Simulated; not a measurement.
## Magnetic state of FeAgO2 from several starts: cost of one run

PBE with U = 4.5 eV on Fe d; plane-wave spin-polarised DFT, collinear, default PAW files, self-consistent single point. The cell holds 8 atoms.

To compare like with like, the orbital state of the lowest run so far is carried over.

The cell is doubled to 8 atoms to hold this order.

Input file input.yaml:

```yaml
crystal:
  lattice:
    - [3.0391, 1.754625203, 12.3933333334]
    - [0.0, 1.754625203, 12.3933333334]
    - [1.51955, -0.8773126016, 12.3933333334]
  atoms:
    - { symbol: Fe, position: [0.75, 0.5, 0.5], spin: 4.0 }
    - { symbol: Fe, position: [0.25, 0.5, 0.5], spin: -4.0 }
    - { symbol: Ag, position: [0.0, 0.0, 0.0] }
    - { symbol: Ag, position: [0.5, 0.0, 0.0] }
    - { symbol: O, position: [0.9444, 0.1112, 0.1112] }
    - { symbol: O, position: [0.4444, 0.1112, 0.1112] }
    - { symbol: O, position: [0.5556, 0.8888, 0.8888] }
    - { symbol: O, position: [0.0556, 0.8888, 0.8888] }
magnetization:
  spin_polarized: true
kpoints:
  mp_grid: { grid: [5, 10, 10] }
hamiltonian:
  xc: pbe
  hubbard:
    occupation_matrices:
      a0_more:
        matrix:
          - [0.9971, -0.0004, -0.0002, 0.0, -0.0001]
          - [-0.0004, 0.9939, 0.0005, 0.0, -0.0027]
          - [-0.0002, 0.0005, 0.9933, -0.0027, 0.0]
          - [0.0, 0.0, -0.0027, 0.9955, -0.0001]
          - [-0.0001, -0.0027, 0.0, -0.0001, 0.9954]
      a0_less:
        matrix:
          - [0.0666, 0.0028, 0.0016, -0.0015, -0.0025]
          - [0.0028, 0.2102, -0.0076, -0.0001, 0.1027]
          - [0.0016, -0.0076, 0.219, 0.1028, -0.0001]
          - [-0.0015, -0.0001, 0.1028, 0.1677, -0.0028]
          - [-0.0025, 0.1027, -0.0001, -0.0028, 0.1645]
    sites:
      - { site: 0, l: d, u_eff: 4.5, starting_ns: [{ spin: up, occupation_matrix: a0_more }, { spin: down, occupation_matrix: a0_less }] }
      - { site: 1, l: d, u_eff: 4.5, starting_ns: [{ spin: up, occupation_matrix: a0_less }, { spin: down, occupation_matrix: a0_more }] }
scf:
  occupations: { method: fermi_dirac, width: 0.1 }
  lower_state_search: "off"
checkpoint:
  write: ground.run
  compress: false
  write_wavefunctions: false
  write_every: 100000
```

Launch:

```
dft run input.yaml --threads 2 --pin off --max-ram 5120MiB --backend cpu --events-out ev --progress --plain --runs-dir out
```

The cutoff in use is 420 eV. For reference, a run of the same kind (4 atoms, 116 k-points, 31 bands, 951 plane waves and two spins; 15 SCF cycles) took 13 s and 0.58 GiB on the same hardware.

**Question.** How long does this run take on 2 threads of Arm Neoverse V2, shared host, and how much memory does it need?

A cutoff of 420 eV is a sphere of radius 10.5 Å⁻¹, so a cell of 99 Å³ holds about V·G³/6π² = 1,937 plane waves. Symmetry cuts the 5×10×10 mesh from 500 to 252 points. The run has 252 k-points, 62 bands, 1,931 plane waves and two spins. Taking the work of a cycle as k-points × spins × bands × plane waves, that is 8.8 times the reference, or 1.9 min at the reference's 15 cycles. The run needed as many. One copy of the wavefunctions takes 0.9 GiB at 16 bytes a coefficient, against 0.1 GiB in the reference; grids, projectors and work arrays come on top. Measured: about 61 s, with a peak of 2.1 GiB. The run was quicker than this simple count says.

[Logs and program files are shortened in this print: banners, set-up blocks, solver, clock and traceback lines can be left out without a mark of their own.]

[Logs are printed without paths, hosts, clocks, repeated set-up lines and the standing remarks that a program may print on its own settings, such as how far it seeks lower states.]

[Hosts, paths, dates, database ids (printed as entryN), source tags and the programs' standing remarks are cut or masked in the printed files.]

[Where a cell is said to come from a database of computed structures, the database is the Materials Project.]
